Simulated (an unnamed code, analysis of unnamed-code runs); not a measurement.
**The vacancy V_K in KPF6 (R-3) at charge −1**

How does the lattice of KPF6 (R-3) respond to V_K at charge −1, and which states lie at the filling edge? The model is a cell of 64 host atoms with 1 K taken out.

Method: plane-wave PAW DFT, PBEsol; relaxation and single points of a defect supercell at fixed charge in a uniform background, in the unnamed code.

## (1) Set-up

The cell holds 63 atoms: 8 P, 48 F and 7 K. Its edges and angles: a = 9.659 Å, b = 9.659 Å, c = 9.659 Å, α = 98.2°, β = 98.2°, γ = 98.2°. It derives from KPF6 (space group R-3). Nearest the centre at fractional (0.250, 0.250, 0.250): F4 at 2.90 Å, F6 at 2.90 Å, F5 at 2.90 Å, F2 at 2.90 Å, F7 at 2.90 Å, F3 at 2.90 Å, F11 at 2.91 Å, F18 at 2.91 Å. The cell carries charge −1.

The host's dielectric constants go in as inputs: (1.89, 1.89, 1.92) for the electrons alone, (7.50, 7.50, 5.15) with the ions, from a response run on this crystal (DFPT, PBEsol) at that run's own cell.

The cell's shortest repeat is 9.7 Å.

## (2) Relaxing the atoms, PBEsol

Random displacements of about 0.05 Å break the site symmetry at the start, so that the relaxation can reach a distorted minimum if there is one. Forces are taken at the zone centre alone. The cell holds 1 electron more than the neutral one, with a uniform background that keeps it neutral on the whole.

Input file qm1.relax_smeared/input.yaml:

```yaml
crystal:
  lattice:
    - [7.29980808, 4.21454616, 4.71586217]
    - [-7.29980808, 4.21454616, 4.71586217]
    - [0.0, -8.42909232, 4.71586217]
  atoms:
    - { symbol: P, position: [0.0, 0.0, 0.0] }
    - { symbol: F, position: [0.12443207, 0.46241874, 0.11366522] }
    - { symbol: F, position: [0.11366522, 0.12443207, 0.46241874] }
    - { symbol: F, position: [0.03758126, 0.38633478, 0.37556793] }
    - { symbol: F, position: [0.38633478, 0.37556793, 0.03758126] }
    - { symbol: F, position: [0.37556793, 0.03758126, 0.38633478] }
    - { symbol: F, position: [0.46241874, 0.11366522, 0.12443207] }
    - { symbol: K, position: [0.25, 0.25, 0.75] }
    - { symbol: P, position: [0.0, 0.0, 0.5] }
    - { symbol: F, position: [0.12443207, 0.46241874, 0.61366522] }
    - { symbol: F, position: [0.11366522, 0.12443207, 0.96241874] }
    - { symbol: F, position: [0.03758126, 0.38633478, 0.87556793] }
    - { symbol: F, position: [0.38633478, 0.37556793, 0.53758126] }
    - { symbol: F, position: [0.37556793, 0.03758126, 0.88633478] }
    - { symbol: F, position: [0.46241874, 0.11366522, 0.62443207] }
    - { symbol: K, position: [0.25, 0.75, 0.25] }
    - { symbol: P, position: [0.0, 0.5, 0.0] }
    - { symbol: F, position: [0.12443207, 0.96241874, 0.11366522] }
    - { symbol: F, position: [0.11366522, 0.62443207, 0.46241874] }
    - { symbol: F, position: [0.03758126, 0.88633478, 0.37556793] }
    - { symbol: F, position: [0.38633478, 0.87556793, 0.03758126] }
    - { symbol: F, position: [0.37556793, 0.53758126, 0.38633478] }
    - { symbol: F, position: [0.46241874, 0.61366522, 0.12443207] }
    - { symbol: K, position: [0.25, 0.75, 0.75] }
    - { symbol: P, position: [0.0, 0.5, 0.5] }
    - { symbol: F, position: [0.12443207, 0.96241874, 0.61366522] }
    - { symbol: F, position: [0.11366522, 0.62443207, 0.96241874] }
    - { symbol: F, position: [0.03758126, 0.88633478, 0.87556793] }
    - { symbol: F, position: [0.38633478, 0.87556793, 0.53758126] }
    - { symbol: F, position: [0.37556793, 0.53758126, 0.88633478] }
    - { symbol: F, position: [0.46241874, 0.61366522, 0.62443207] }
    - { symbol: K, position: [0.75, 0.25, 0.25] }
    - { symbol: P, position: [0.5, 0.0, 0.0] }
    - { symbol: F, position: [0.62443207, 0.46241874, 0.11366522] }
    - { symbol: F, position: [0.61366522, 0.12443207, 0.46241874] }
    - { symbol: F, position: [0.53758126, 0.38633478, 0.37556793] }
    - { symbol: F, position: [0.88633478, 0.37556793, 0.03758126] }
    - { symbol: F, position: [0.87556793, 0.03758126, 0.38633478] }
    - { symbol: F, position: [0.96241874, 0.11366522, 0.12443207] }
    - { symbol: K, position: [0.75, 0.25, 0.75] }
    - { symbol: P, position: [0.5, 0.0, 0.5] }
    - { symbol: F, position: [0.62443207, 0.46241874, 0.61366522] }
    - { symbol: F, position: [0.61366522, 0.12443207, 0.96241874] }
    - { symbol: F, position: [0.53758126, 0.38633478, 0.87556793] }
    - { symbol: F, position: [0.88633478, 0.37556793, 0.53758126] }
    - { symbol: F, position: [0.87556793, 0.03758126, 0.88633478] }
    - { symbol: F, position: [0.96241874, 0.11366522, 0.62443207] }
    - { symbol: K, position: [0.75, 0.75, 0.25] }
    - { symbol: P, position: [0.5, 0.5, 0.0] }
    - { symbol: F, position: [0.62443207, 0.96241874, 0.11366522] }
    - { symbol: F, position: [0.61366522, 0.62443207, 0.46241874] }
    - { symbol: F, position: [0.53758126, 0.88633478, 0.37556793] }
    - { symbol: F, position: [0.88633478, 0.87556793, 0.03758126] }
    - { symbol: F, position: [0.87556793, 0.53758126, 0.38633478] }
    - { symbol: F, position: [0.96241874, 0.61366522, 0.12443207] }
    - { symbol: K, position: [0.75, 0.75, 0.75] }
    - { symbol: P, position: [0.5, 0.5, 0.5] }
    - { symbol: F, position: [0.62443207, 0.96241874, 0.61366522] }
    - { symbol: F, position: [0.61366522, 0.62443207, 0.96241874] }
    - { symbol: F, position: [0.53758126, 0.88633478, 0.87556793] }
    - { symbol: F, position: [0.88633478, 0.87556793, 0.53758126] }
    - { symbol: F, position: [0.87556793, 0.53758126, 0.88633478] }
    - { symbol: F, position: [0.96241874, 0.61366522, 0.62443207] }
  host:
    repeats: [2, 2, 2]
    atoms:
      - { symbol: K, position: [0.5, 0.5, 0.5] }
      - { symbol: P, position: [0.0, 0.0, 0.0] }
      # ... 6 more atoms of the perfect host
total_charge: -1
basis:
  ecutwfc: 420
  xc_grid: 2
hamiltonian:
  xc: pbesol
  pseudopotentials: { kind: paw, paw: { folder: soft_1 }, xc_functional: pbe }
kpoints:
  mp_grid: { grid: [1, 1, 1] }
scf:
  occupations: { method: fermi_dirac, width: 0.01 }
  max_iter: 80
output:
  forces: true
  charged_corrections:
    epsilon: [1.89, 1.89, 1.92]
    static_epsilon: [7.5, 7.5, 5.15]
    defect_position: [0.25, 0.25, 0.25]
relax:
  f_tol: 0.01
  max_steps: 80
  random_displacement: { amplitude: 0.05, seed: 7718 }
checkpoint:
  write: "../qm1.relax_smeared.run"
  compress: false
  write_wavefunctions: true
  write_every: 100000
```

The run is started by

```console
> dft run input.yaml --threads 4 --pin off --max-ram 7536MiB --backend cpu --events-out ev --progress --plain --runs-dir out
```

Numbers of over 12 decimals in the logs are rounded to 6 here.

What it wrote:

```text
[... repeated set-up lines and file paths are left out, and long positions are rounded to six places ...]
Engine: dft, aarch64-unknown-linux-gnu
Pseudopotentials: kind: paw
Pseudopotential: P, paw, valence charge 5, recommended cutoff 420 eV (normal), soft_1/P.paw
Pseudopotential: F, paw, valence charge 7, recommended cutoff 420 eV (normal), soft_1/F.paw
Pseudopotential: K, paw, valence charge 9, recommended cutoff 420 eV (normal), soft_1/K.paw
Functional definition: PBEsol
  exchange = pbesol_x
  correlation = pbesol_c
Crystal: 63 atoms, lattice volume = 870.512 Å³
Basis set: ecut = 420 eV, 16965 PW (Γ), exchange–correlation on 144×144×144 points (8 copies of the dense FFT grid, shifted against one another)
Bands: 283, of which v1, the nominal top of the filled ones, is band 220 counted from 1 (219 counted from 0)
Symmetry: 1 space group operations
k-points: 1
Non-local potential: P, projectors of the file, l = 0: 2, l = 1: 2, l = 2: 1
Non-local potential: F, projectors of the file, l = 0: 2, l = 1: 2, l = 2: 1
Non-local potential: K, projectors of the file, l = 0: 3, l = 1: 2, l = 2: 2
PAW form: soft (Blöchl's): semilocal exchange-correlation on the pseudo side does not see the compensation charge
PAW frozen core: P, regenerated for the run's functional, and the local potential with it (the file was generated under x = pbe(κ = 0.804, μ = 0.219515), c = pbe(β = 0.066725))
PAW frozen core: F, regenerated for the run's functional, and the local potential with it (the file was generated under x = pbe(κ = 0.804, μ = 0.219515), c = pbe(β = 0.066725))
PAW frozen core: K, regenerated for the run's functional, and the local potential with it (the file was generated under x = pbe(κ = 0.804, μ = 0.219515), c = pbe(β = 0.066725))
PAW one-centre angular grid: P, 110 points (default); XC on 64 Gauss nodes
PAW one-centre angular grid: F, 110 points (default); XC on 64 Gauss nodes
PAW one-centre angular grid: K, 110 points (default); XC on 64 Gauss nodes
Initial density: superposition of atomic densities (chi_scale 0.1, normalization cell, long waves kept (reshape's long-wave potential 0.57 eV rms))
Initial wavefunctions: pseudopotential atomic-orbital guess
Functional: x = pbesol(κ = 0.804, μ = 0.123457), c = pbesol(β = 0.046)
SCF iter   1: F=—  HF=-55018.230037 eV  |F-HF|=—  |Δ(HF+E_count)|=         —  Δρ=6.88e-2  dr2=5.67e1  ethr=3.10e-3  ⟨swp⟩=10.0  Hψ=1630  notcnv=0  defer=2
preconditioner: auto → Resta (q_TF=auto, 2.435 Å⁻¹)  ε∞=3.5  [insulator: Δε(μ)=4.948 eV  Ē_g=16.519 eV  σ=0.010 eV  W_gap=1.00  n_scr=212 (ndim 8)  ℏωp=26.0 eV  f_vac=0.102  D(μ)=0.00/eV (n_scr^D=0)  ε∞_Penn≈3.5]
SCF iter   2: F=—  HF=-55000.023387 eV  |F-HF|=—  |Δ(HF+E_count)|=    1.82e1  Δρ=3.45e-2  dr2=1.58e1  ethr=3.10e-3  ⟨swp⟩=4.0  Hψ=557  notcnv=0  defer=59
SCF iter   3: F=—  HF=-54992.831824 eV  |F-HF|=—  |Δ(HF+E_count)|=    7.19e0  Δρ=8.83e-3  dr2=1.14e0  ethr=3.10e-3  ⟨swp⟩=5.0  Hψ=797  notcnv=0  defer=55
SCF iter   4: F=—  HF=-54992.520424 eV  |F-HF|=—  |Δ(HF+E_count)|=   3.11e-1  Δρ=8.90e-3  dr2=3.97e-1  ethr=2.59e-4  ⟨swp⟩=5.0  Hψ=451  notcnv=0  defer=55
SCF iter   5: F=—  HF=-54992.407752 eV  |F-HF|=—  |Δ(HF+E_count)|=   1.13e-1  Δρ=1.69e-3  dr2=1.73e-2  ethr=9.01e-5  ⟨swp⟩=4.0  Hψ=541  notcnv=0  defer=55
SCF iter   6: F=—  HF=-54992.418077 eV  |F-HF|=—  |Δ(HF+E_count)|=   1.03e-2  Δρ=6.92e-4  dr2=2.85e-3  ethr=3.93e-6  ⟨swp⟩=3.0  Hψ=530  notcnv=0  defer=55
SCF iter   7: F=—  HF=-54992.418566 eV  |F-HF|=—  |Δ(HF+E_count)|=   4.89e-4  Δρ=2.55e-4  dr2=5.11e-4  ethr=6.48e-7  ⟨swp⟩=3.0  Hψ=442  notcnv=0  defer=55
SCF iter   8: F=—  HF=-54992.420480 eV  |F-HF|=—  |Δ(HF+E_count)|=   1.91e-3  Δρ=7.00e-5  dr2=6.20e-5  ethr=1.16e-7  ⟨swp⟩=3.0  Hψ=425  notcnv=0  defer=55
SCF iter   9: F=—  HF=-54992.420498 eV  |F-HF|=—  |Δ(HF+E_count)|=   1.87e-5  Δρ=5.27e-5  dr2=1.71e-5  ethr=1.41e-8  ⟨swp⟩=3.0  Hψ=436  notcnv=0  defer=55
SCF iter  10: F=-54992.420489 eV  HF=-54992.420492 eV  |F-HF|=2.49e-6  |Δ(HF+E_count)|=   6.80e-6  Δρ=1.52e-5  dr2=2.24e-6  ethr=5.68e-10  ⟨swp⟩=5.0  Hψ=1123  notcnv=0
SCF 1 converged in 10 iterations: F = -54992.420489 eV  dr2 = 2.24e-6
  greatest PAW one-centre occupation: 0.986 electrons in one spin orbital (limit 2), on the K atom at site 39 (counted from 0), in its partial waves of l = 0
relax step   1: F+E_penalty+E_count = -54992.42048912 eV  Δ(F+E_penalty+E_count) = +0.000e0 eV  max|allowed force component| = 3.860e0 eV/Å  Δτ_max = 0.0000 Å  (10 SCF iters, dr2 threshold 2.50e-6 eV, accepted)
[... the SCF cycles and remarks between the steps are left out from here to the last step ...]
relax step   2: F+E_penalty+E_count = -54993.30142978 eV  Δ(F+E_penalty+E_count) = -8.809e-1 eV  max|allowed force component| = 2.683e0 eV/Å  Δτ_max = 0.1942 Å  (7 SCF iters, dr2 threshold 1.00e-4 eV, accepted)
relax step   3: F+E_penalty+E_count = -54994.18060194 eV  Δ(F+E_penalty+E_count) = -8.792e-1 eV  max|allowed force component| = 3.508e-1 eV/Å  Δτ_max = 0.1706 Å  (7 SCF iters, dr2 threshold 1.00e-4 eV, accepted)
relax step   4: F+E_penalty+E_count = -54994.18806234 eV  Δ(F+E_penalty+E_count) = -7.460e-3 eV  max|allowed force component| = 2.207e-1 eV/Å  Δτ_max = 0.2000 Å  (7 SCF iters, dr2 threshold 7.69e-6 eV, accepted)
relax step   5: F+E_penalty+E_count = -54994.21147663 eV  Δ(F+E_penalty+E_count) = -2.341e-2 eV  max|allowed force component| = 1.458e-2 eV/Å  Δτ_max = 0.0759 Å  (7 SCF iters, dr2 threshold 3.04e-6 eV, accepted)
relax step   6: F+E_penalty+E_count = -54994.21625253 eV  Δ(F+E_penalty+E_count) = -4.776e-3 eV  max|allowed force component| = 4.468e-2 eV/Å  Δτ_max = 0.0564 Å  (8 SCF iters, accepted)
relax step   7: F+E_penalty+E_count = -54994.21660781 eV  Δ(F+E_penalty+E_count) = -3.553e-4 eV  max|allowed force component| = 4.216e-2 eV/Å  Δτ_max = 0.0151 Å  (7 SCF iters, dr2 threshold 1.25e-7 eV, accepted)
relax step   8: F+E_penalty+E_count = -54994.21696188 eV  Δ(F+E_penalty+E_count) = -3.541e-4 eV  max|allowed force component| = 1.446e-3 eV/Å  Δτ_max = 0.0107 Å  (5 SCF iters, dr2 threshold 1.58e-6 eV, accepted)
iter 1 solved again at ethr=1.37e-10 eV; its pass at ethr=3.10e-3 eV (dr2=6.04e-7 eV) is discarded
SCF iter   1: F=—  HF=-54994.217026 eV  |F-HF|=—  |Δ(HF+E_count)|=         —  Δρ=1.03e-5  dr2=6.04e-7  ethr=1.37e-10  ⟨swp⟩=1.0  Hψ=786  notcnv=0  defer=55
SCF iter   2: F=—  HF=-54994.216962 eV  |F-HF|=—  |Δ(HF+E_count)|=   6.42e-5  Δρ=5.82e-6  dr2=2.66e-7  ethr=1.37e-10  ⟨swp⟩=2.0  Hψ=370  notcnv=0  defer=55
SCF iter   3: F=-54994.216962 eV  HF=-54994.216962 eV  |F-HF|=3.12e-8  |Δ(HF+E_count)|=   1.95e-7  Δρ=2.98e-6  dr2=5.15e-8  ethr=2.27e-11  ⟨swp⟩=3.0  Hψ=963  notcnv=0
SCF 9 converged in 3 iterations: F = -54994.216962 eV  dr2 = 5.15e-8
relax step   9: F+E_penalty+E_count = -54994.21696196 eV  Δ(F+E_penalty+E_count) = -8.559e-8 eV  max|allowed force component| = 1.210e-3 eV/Å  Δτ_max = 0.0000 Å  (3 SCF iters, accepted)
NSCF: frozen V_eff on 1 k-points
the band table was solved once a step of the walk had ended and its energy, with any forces and stress, was formed, with the checks that follow a solve (1221 applications of the Hamiltonian). They found nothing against the state; [...]
SCF converged after 3 iterations
Free energy (F): -54994.216962 eV
Harris-Foulkes:  -54994.216962 eV  (|F-HF|=3.12e-8)
Internal energy: -54994.216962 eV  (E = F + TS)
E sigma→0 (E₀):  -54994.216962 eV
Fermi energy:    3.806733 eV
--- Per-component energies (eV) ---
  E_band       = -3542.406621
  E_kinetic    = 11938.823348
  E_local      = -39221.407938  (includes V_loc(G=0)·N_el)
  E_nonlocal   = 4510.621177
  E_hartree    = 14682.119385
  E_xc         = -5184.014347
  E_vxc        = -6375.399600  (∫ρ·V_xc dr)
  E_paw        = -19187.831133  (= ΣΔE_a)
  E_vpaw       = -3759.315202  (= ΣTr[D̂ρ^β])
  E_aug_tail   = 0.034089  (compensation charges beyond the density's cutoff)
  E_ewald      = -22535.722756
  E_core_change = 3.161214  (= ΣΔE_core)
  E_smearing   = -0.000000  (= −TS)
  E_closure    = 0.000000  (closes the sum)
  E_deformation_potential = -10.408272  (in the stress; not in F)
  Σ components = -54994.216962   (vs F -54994.216962, Δ=0.00e0)
--- Forces (eV/Å), atoms counted from 1 ---
  atom   1  P     -0.00000116     0.00037257     0.00003450
  atom   2  F     -0.00033780    -0.00020370    -0.00007230
  atom   3  F      0.00010874    -0.00004192    -0.00032389
  atom   4  F     -0.00001778    -0.00013309     0.00015528
  atom   5  F     -0.00008317     0.00036955     0.00021275
  atom   6  F      0.00039228    -0.00020111     0.00018203
  atom   7  F      0.00008695    -0.00002762    -0.00005047
  [... 3 atoms left out ...]
  atom  11  F     -0.00015411     0.00022333     0.00028439
  [... 1 atom left out ...]
  atom  13  F     -0.00023010     0.00034686     0.00043802
  [... 4 atoms left out ...]
  atom  18  F     -0.00038693     0.00019687     0.00014721
  [... 3 atoms left out ...]
  atom  22  F     -0.00017434     0.00017556     0.00007560
  [... 41 atoms left out ...]
  max |Σ_I F_I| component: 9.03e-5 eV/Å
--- Charged-cell corrections in eV (Makov–Payne, q = -1.000 e, ε = [7.500, 7.500, 5.150]) ---
  F (periodic)     = -54994.216962  (uncorrected; the corrections below are reported, never added to it)
  E_corr1          = +0.323393  (monopole, q²α_M/2ε̄L, of the cell on which ε is isotropic)
  F Makov-Payne    = -54993.893569  (F + E_corr1; no measured alignment; for a localised charge, not one spread in a band: unchecked)
  no potential alignment in this run, which stands beside a crystal: run the host's input off dft write-host-input, and read the two finished runs by dft place-levels (neither reads a slab, a wire or a sheet, whose cell leaves a vacuum)
--- Band table (eV) ---
  k-point 0: bands = ["-25.5790", "-25.5754", "-25.5753", "-25.5552", [... 275 left out ...] "12.9188", "12.9195", "13.0137", "13.4768"]
--- Relaxed structure (9 steps of the walk, 9 accepted, 0 SCFs on fresh bases) ---
  F+E_penalty+E_count = -54994.21696196 eV   max|allowed force component| = 1.210e-3 eV/Å
  atoms:
    - { symbol: P, position: [-0.005044, -0.005085, -0.004309] }
    - { symbol: F, position: [0.121384, 0.466844, 0.114332] }
    - { symbol: F, position: [0.113558, 0.121492, 0.467670] }
    - { symbol: F, position: [0.032455, 0.386099, 0.378903] }
    - { symbol: F, position: [0.385954, 0.378397, 0.033347] }
    - { symbol: F, position: [0.378183, 0.032749, 0.386468] }
    - { symbol: F, position: [0.466862, 0.113791, 0.121872] }
    [... 3 atoms left out ...]
    - { symbol: F, position: [0.107924, 0.115052, 0.954603] }
    [... 1 atom left out ...]
    - { symbol: F, position: [0.391242, 0.384285, 0.546110] }
    [... 4 atoms left out ...]
    - { symbol: F, position: [0.115120, 0.953744, 0.108596] }
    [... 3 atoms left out ...]
    - { symbol: F, position: [0.383989, 0.545538, 0.392063] }
    [... 41 atoms left out ...]
```

Wall time 51 s (4 threads of Arm Neoverse V1, shared host); peak memory 1.1 GiB; 3.1 min of CPU time.

The steps of the relaxation:

| step | energy less that of the first step (eV) | largest force component (eV/Å) |
| --- | --- | --- |
| 1 | 0.0000 | 3.8600 |
| 2 | -0.8809 | 2.6835 |
| 3 | -1.7601 | 0.3508 |
| 4 | -1.7676 | 0.2207 |
| 5 | -1.7910 | 0.0146 |
| 6 | -1.7958 | 0.0447 |
| 7 | -1.7961 | 0.0422 |
| 8 | -1.7965 | 0.0014 |
| 9 | -1.7965 | 0.0012 |

The atoms that moved most (Å, from the sites as typed, ahead of the random displacement, the mean shift of all atoms taken out):

| atom | dx | dy | dz | length |
| --- | --- | --- | --- | --- |
| F18 | -0.004 | -0.028 | -0.108 | 0.111 |
| F11 | 0.028 | 0.008 | -0.107 | 0.111 |
| F39 | -0.019 | 0.017 | -0.107 | 0.110 |
| F13 | -0.027 | -0.009 | 0.105 | 0.109 |
| F36 | 0.019 | -0.018 | 0.105 | 0.109 |
| F22 | 0.004 | 0.026 | 0.105 | 0.108 |
| F28 | 0.014 | -0.024 | -0.099 | 0.102 |
| F53 | -0.025 | -0.001 | -0.098 | 0.101 |

The largest force component ends at 0.0012 eV/Å, within the tolerance of 0.01 eV/Å. The energy fell by 1.80 eV, counted from the randomly displaced start.

Neighbours of the ideal centre at the end:

| atom | distance (Å) |
| --- | --- |
| F5 | 2.949 |
| F2 | 2.951 |
| F7 | 2.951 |
| F6 | 2.956 |
| F4 | 2.960 |
| F3 | 2.960 |
| F36 | 3.004 |
| F22 | 3.005 |
| F11 | 3.006 |
| F13 | 3.009 |
| F39 | 3.010 |
| F18 | 3.011 |

(Continued in part 2 of 2.)

[Logs are printed without paths, hosts, clocks, repeated set-up lines and the standing remarks that a program may print on its own settings, such as how far it seeks lower states.]

[Hosts, paths, dates, database ids (printed as entryN), source tags and the programs' standing remarks are cut or masked in the printed files.]

[A defect's name tells the site on which it was built; relaxed atoms can leave that site.]

[For some hosts the program warned that the k-mesh of the response run may be too coarse for force constants and the static dielectric constant; such warnings are not shown here.]
